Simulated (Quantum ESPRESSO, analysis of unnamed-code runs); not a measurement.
### HfO2 (P2_1/c), nudged elastic band: V_O hop (2.6 Å) (q = 0) (Quantum ESPRESSO)

The cell holds 47 atoms: 16 Hf and 31 O. Cell: a = 9.411 Å, b = 8.427 Å, c = 9.411 Å, α = 110.9°, β = 113.5°, γ = 108.4°. It derives from HfO2 (space group P2_1/c). Nearest the centre at fractional (0.490, 0.339, 0.598): O17 at 1.25 Å, Hf15 at 1.74 Å, Hf10 at 1.75 Å, O36 at 2.57 Å, O37 at 2.58 Å, O25 at 2.81 Å, O27 at 2.92 Å, O24 at 2.96 Å.

| Quantity | Value |
| --- | --- |
| method | Quantum ESPRESSO plane-wave DFT, PBEsol, GBRV 1.5 PBEsol potentials; relaxation of all atoms of a defect supercell (and 1 further level or step) |
| program | Quantum ESPRESSO 7.5 |
| settings of one run | cutoff 489.805 eV, 193 bands, potential files O: o_pbesol_v1.2.uspp.F.UPF, Hf: hf_pbesol_v1.uspp.F.UPF, valence O: 6.0, Hf: 12.0 e, potential kinds O: us, Hf: us, k points zone centre |
| cost | 3 runs, 42 min in all on 4 MPI ranks of Arm Neoverse V1, shared host (the runs of this entry) |
| notes | The program’s warnings: negative rho. Keep in mind: sampling at the zone centre alone can move energies of charged and open-shell states by tenths of an eV or more in cells of this size; periodic copies of the defect are only 8.4 Å apart; spin–orbit coupling, which can matter with heavy atoms, is left out. The cutoff of 36 Ry is under the 40 Ry advised for these potentials. |
| barrier forward | 2.67 eV |
| barrier backward | 2.67 eV |
| end less start | 0.00 eV |
| hop length | 2.53 Å |
| band iterations, as the log counts them | 16 |

The top of the band lies 2.67 eV above the start and 2.67 eV above the end. With an assumed prefactor of 1e13 per second it gives one hop a second along this one path at about 1030 K; whether such hops link up through the crystal wasn't checked.

[Hosts, paths, dates, database ids (printed as entryN), source tags and the programs' standing remarks are cut or masked in the printed files.]
